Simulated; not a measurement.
# AlN (F-43m): Ru_Al, q = 0, part 2 of 2

One charge state (0) of a substitutional impurity in AlN (F-43m), run in a cell of 54 host atoms with 1 Al taken out and 1 Ru put in.

Plane-wave PAW DFT, r2SCAN; relaxation and single points of a defect supercell.

So far: Starting point; Relaxation, r2SCAN.

### 3. Single point on the relaxed structure

Level of this step: plane-wave PAW DFT, r2SCAN; single point of a neutral defect supercell on the structure relaxed with r2SCAN; PAW set soft_1.

Defect states can disperse in a cell of this size, so the energy is taken again at a 2×2×2 shifted mesh, on the relaxed structure. This run also reports how far each state near the gap is spread, and the spin density at the nuclei.

The sampling is now a 2×2×2 shifted mesh.

Input file q0_M1.point/input.yaml:

```yaml
crystal:
  checkpoint: "../q0_M1.relax.run"
  host: checkpoint
basis:
  ecutwfc: 500
  xc_grid: 2
hamiltonian:
  xc: r2scan
  pseudopotentials: { kind: paw, paw: { folder: soft_1 } }
kpoints:
  mp_grid: { grid: [2, 2, 2], shift: [0.5, 0.5, 0.5] }
magnetization:
  spin_polarized: true
  initial_magnetization: 1
  spin_locking: { lock_magnetization: hard }
scf:
  occupations: { method: fermi_dirac, width: 0.01 }
  max_iter: 100
output:
  forces: true
  eigenvalues: true
  charged_corrections:
    epsilon: 4.64
    static_epsilon: 8.51
    defect_position: [0.333333, 0.666667, 0.666667]
  eigenstates: { localisation: true }
  populations: true
  efg: {}
checkpoint:
  read: "../q0_M1.relax.run"
  write: "../q0_M1.point.run"
  compress: false
  write_wavefunctions: false
  write_every: 100000
```

Run with:

```console
> dft run input.yaml --threads 4 --pin off --max-ram 7536MiB --backend cpu --events-out ev --progress --plain --runs-dir out
```

Numbers of over 12 decimals in the logs are rounded to 6 here.

What it wrote:

```text
[...]
crystal.checkpoint: the structure is that of <dir>, a `relax` run, at its step 10: its result, under r2scan at a charge of 0 e; 54 atoms read, 1 with a starting moment; crystal.structure_sha256 for this input is
Ru: output.efg is read without spin–orbit coupling, which moves field gradients at and beside such atoms by some per cent and up to a factor of two; PAW files take it under magnetization.noncollinear and magnetization.spin_orbit
[...]
Crystal: 54 atoms, lattice volume = 563.102 Å³
Basis set: ecut = 500 eV, 14331 PW (Γ), exchange–correlation on 144×144×144 points (8 copies of the dense FFT grid, shifted against one another)
Bands: 169, of which v1, the nominal top of the filled ones, is band 115 counted from 1 (114 counted from 0)
Symmetry: 1 space group operations
[...]
k-points: 4 of 8 (time reversal used)
[...]
Stability of the state it starts from, as read at its close in the collinear treatment: not read, because the mixer in use, unlike msr1, does not test its closes by its own steps (another_mixer); its run was given moments
Starting moments: Σ|m| = 1 μB on 1 of 54 sites; this step starts from the density that it was given
[...]
SCF iter  11: F=-30411.242815 eV  HF=-30411.242814 eV  |F-HF|=6.68e-8  |Δ(HF+E_count)|=   3.31e-7  Δρ=1.86e-6 (↑1.86e-6 ↓1.67e-6)  dr2=2.63e-8  dr2_τ=5.27e-10  dr2_m=3.58e-10  M=1.000 μB ∫|m|=1.553 μB  ethr=4.37e-11  ⟨swp⟩=10.2  Hψ=5800  notcnv=0
SCF 1 converged in 11 iterations: F = -30411.242815 eV  dr2 = 2.63e-8
[...]
this state was not tested for a lower state beside it, because the mixer in use, unlike msr1, does not test its closes by its own steps (another_mixer; see scf.mixing.algorithm and scf.lower_state_search)
SCF converged after 11 iterations
Magnetization: 1.0000 μB (115.0000 up, 114.0000 down)
Absolute magnetization: 1.6002 μB (∫|ρ↑−ρ↓|, with the PAW one-centre terms)
[...]
Per-site moments (μB) at R_I (Å): [(-1.2359670111591713e-5, 0.780041), (0.000326582, 0.778894), (0.000253476, 0.776823), [... 51 left out ...]
Free energy (F): -30411.242815 eV
[...]
Internal energy: -30411.242815 eV  (E = F + TS)
E sigma→0 (E₀):  -30411.242815 eV
Fermi energy:    9.690272 (↑ 9.690272, ↓ 9.523377) eV
[...]
--- Forces (eV/Å), atoms counted from 1 ---
  atom   1  Al     0.04205169     0.03957515     0.04035491
  atom   2  N     -0.04567010    -0.03608391    -0.03626956
  [... 14 atoms left out ...]
  atom  17  Al     0.03600812     0.04186578     0.03804802
  atom  18  N     -0.06775706     0.03263328     0.03133033
  [... 4 atoms left out ...]
  atom  23  Al     0.04063682    -0.00808635     0.03738793
  [... 6 atoms left out ...]
  atom  30  N      0.03193759    -0.06744317     0.03073050
  atom  31  Al     0.03777731     0.03826671    -0.01084203
  [... 1 atom left out ...]
  atom  33  Al     0.03611770     0.03452152     0.03625317
  atom  34  N      0.02864062     0.02740313    -0.06811471
  atom  35  Ru     0.03222771     0.02708798     0.01756980
  atom  36  N     -0.07916969    -0.08139218    -0.07858522
  [... 16 atoms left out ...]
  atom  53  Al    -0.00651084     0.03981655     0.03854673
  [... 1 atom left out ...]
  max |Σ_I F_I| component: 2.33e-2 eV/Å
--- PAW observables at the nuclei: V_zz in 10²¹ V/m², potentials from the cell's mean, atoms counted from 1 ---
  [... 32 lines on atoms farther from the defect left out ...]
  atom  17  Al V_zz =    +0.638832   η = 0.8187   by run symmetry: allowed
            electrostatic potential = -1231.333496 V   contact ρ = 10108.168401 e/Å³   contact ρ_s (e/Å³): all electrons -0.044708, valence -0.041735
  atom  18  N  V_zz =    +3.410799   η = 0.7849   by run symmetry: allowed
[...]
atom  23  Al V_zz =    -0.887317   η = 0.3241   by run symmetry: allowed
[...]
atom  30  N  V_zz =    +3.410507   η = 0.7853   by run symmetry: allowed
[...]
atom  31  Al V_zz =    -0.886979   η = 0.3286   by run symmetry: allowed
[...]
atom  33  Al V_zz =    +0.640602   η = 0.8123   by run symmetry: allowed
[...]
atom  34  N  V_zz =    +3.405490   η = 0.7869   by run symmetry: allowed
[...]
atom  35  Ru V_zz =   -29.024613   η = 0.0005   by run symmetry: allowed
[...]
atom  36  N  V_zz =    +1.636649   η = 0.0008   by run symmetry: allowed
[...]
atom  53  Al V_zz =    -0.887926   η = 0.3243   by run symmetry: allowed
[...]
--- Band table (eV; the first three rows and the last of 8) ---
[...]
[... further k-points left out ...]
--- Löwdin populations: 54 sites ---
  site symbol       q [e]    m [muB]
     0     Al      1.8869    -0.0000
     1      N      6.0470     0.0005
  [... 14 atoms left out ...]
    16     Al      1.9129     0.0233
    17      N      5.8924     0.0321
  [... 4 atoms left out ...]
    22     Al      1.9055     0.0015
  [... 6 atoms left out ...]
    29      N      5.8924     0.0320
    30     Al      1.9054     0.0015
  [... 1 atom left out ...]
    32     Al      1.9130     0.0233
    33      N      5.8923     0.0321
    34     Ru     15.1071     0.5381
    35      N      6.0127     0.1521
  [... 16 atoms left out ...]
    52     Al      1.9055     0.0015
  [... 1 atom left out ...]
  spilling = 0.007764 (of n_electrons = 229.000000)
```

It took 2.1 min on 4 threads of Arm Neoverse V1, shared host; peak memory 3.1 GiB; 8 min of CPU time.

The column dr2 measures how far the density is from self-consistency, as an energy; F and HF (Harris–Foulkes) agree once it is small.

Under r2SCAN at a 2×2×2 shifted mesh the largest force component on this structure is 0.08 eV/Å.

States next to the filling edge at the first k-point, on the run's own zero (eigenstates.tsv). The participation number counts the atoms that a state is spread over, of 54; bands count from 0.

```csv
spin,band,energy (eV),occupation,participation,largest share on,share
down,108,6.714,1.00,32.0,N54,0.06
down,109,6.714,1.00,32.0,N24,0.05
down,110,6.936,1.00,26.4,N40,0.06
down,111,6.936,1.00,26.4,N32,0.06
down,112,8.884,1.00,2.3,Ru35,0.65
down,113,8.885,1.00,2.3,Ru35,0.65
down,114,10.449,0.00,4.1,Ru35,0.46
down,115,10.450,0.00,4.1,Ru35,0.46
down,116,10.817,0.00,4.1,Ru35,0.47
down,117,12.229,0.00,46.5,Al9,0.04
down,118,12.363,0.00,52.8,Al37,0.03
up,109,6.703,1.00,31.7,N24,0.05
up,110,6.928,1.00,26.4,N40,0.06
up,111,6.928,1.00,26.4,N32,0.06
up,112,8.706,1.00,2.4,Ru35,0.63
up,113,8.707,1.00,2.4,Ru35,0.63
up,114,9.374,1.00,4.5,Ru35,0.42
up,115,10.365,0.00,4.1,Ru35,0.46
up,116,10.366,0.00,4.1,Ru35,0.46
up,117,12.180,0.00,47.4,Al9,0.04
up,118,12.329,0.00,52.4,N10,0.03
up,119,12.360,0.00,47.0,Al9,0.04
```

Under r2SCAN at the first k-point of a 2×2×2 shifted mesh, the highest filled state is spin up, spread over 5 of 54 atoms, and the lowest empty one, 0.99 eV above it, is spin up, spread over 4 of 54 atoms.

Löwdin populations of the atoms near the centre, and their excess over far atoms of the same element, which can also hold differences between inequivalent host sites (the log counts sites from 0):

```csv
atom,distance from the centre (Å),electrons,excess
Ru35,0.19,15.107,-
N36,2.01,6.013,-0.036
N18,2.02,5.892,-0.156
N34,2.02,5.892,-0.156
N30,2.03,5.892,-0.156
Al23,3.08,1.905,0.018
Al31,3.09,1.905,0.018
Al53,3.09,1.905,0.018
```

The largest moments in the atoms' spheres: Ru35 0.37, N36 0.09, N34 0.02, N18 0.02, N30 0.02, N28 0.01 μB.

Contact couplings A = (2/3) μ0 ge μB gN μN ρs / (2S h), for each element's most abundant magnetic isotope:

```csv
atom,isotope,distance from the centre (Å),contact spin density (e/Å³),A (MHz)
N36,14N,2.01,0.619,29.6
Al31,27Al,3.09,-0.0628,-10.8
Al53,27Al,3.09,-0.0627,-10.8
Al23,27Al,3.08,-0.0627,-10.8
Al51,27Al,3.13,0.0465,8.0
Al47,27Al,3.13,0.0464,8.0
Al21,27Al,3.12,0.0464,8.0
Al25,27Al,3.13,0.0463,8.0
Al13,27Al,3.12,0.0463,8.0
Al5,27Al,3.12,0.0463,8.0
```

From the caveats of place-levels on the r2SCAN run of this state at a 2×2×2 shifted mesh, each cut to its opening words:

- charge 0 (1 μB): its alignment with the host at atomic sites is doubtful: the mean over the far sites moves by +0.0745 eV from their farther parts to their nearer, more than [...]
- charge 0 (1 μB): flagged: stability check not made

### 4. What came out

- charge: 0
- total moment: 1.00 μB, locked in the input
- energy gained in the first finished relaxation of this state as set up: 2.34 eV, from the randomly displaced start
- largest displacement from the ideal sites: 0.19 Å
- neighbours of Ru35: N 1.97, N 1.97, N 1.97, N 2.20, Al 2.95, Al 2.95, Al 2.95 Å
- move of Ru35 off its site: 0.19 Å
- highest filled state at the first k-point: spin up, spread over 5 of 54 atoms
- lowest empty state at the first k-point: 0.99 eV above it, spin up, spread over 4 of 54 atoms
- largest moment in an atom's sphere: 0.37 μB on Ru35
- largest contact hyperfine coupling: 30 MHz (14N, N36)

At charge 0 the cell relaxes by 2.34 eV from its start (a figure that depends in part on that start) in its first finished relaxation; after the last one (r2SCAN) atoms stand up to 0.19 Å from the ideal sites; at the first k-point the highest filled state is spread over 5 of 54 atoms and the lowest empty one lies 0.99 eV above it. place-levels (r2SCAN) holds charge 0 at 1 μB (lowest), 5 μB (0.17 eV over the lowest) and 3 μB (0.33 eV over the lowest), and puts (+1/0) at 2.48 eV and (0/−1) at 3.01 eV above the valence top, with a gap of 3.92 eV. The energy fell by 2.343 eV from the randomly displaced start; against the sites as typed, Ru35 ends farthest off, by 0.19 Å, once the mean shift is taken out. What this leaves open: r2SCAN makes the gap too small and tends to spread out bound carriers; spin–orbit coupling, which can matter with heavy atoms, is left out.

[Logs are printed without paths, hosts, clocks, repeated set-up lines and the standing remarks that a program may print on its own settings, such as how far it seeks lower states.]

[Hosts, paths, dates, database ids (printed as entryN), source tags and the programs' standing remarks are cut or masked in the printed files.]

[A defect's name tells the site on which it was built; relaxed atoms can leave that site.]

[For some hosts the program warned that the k-mesh of the response run may be too coarse for force constants and the static dielectric constant; such warnings are not shown here.]
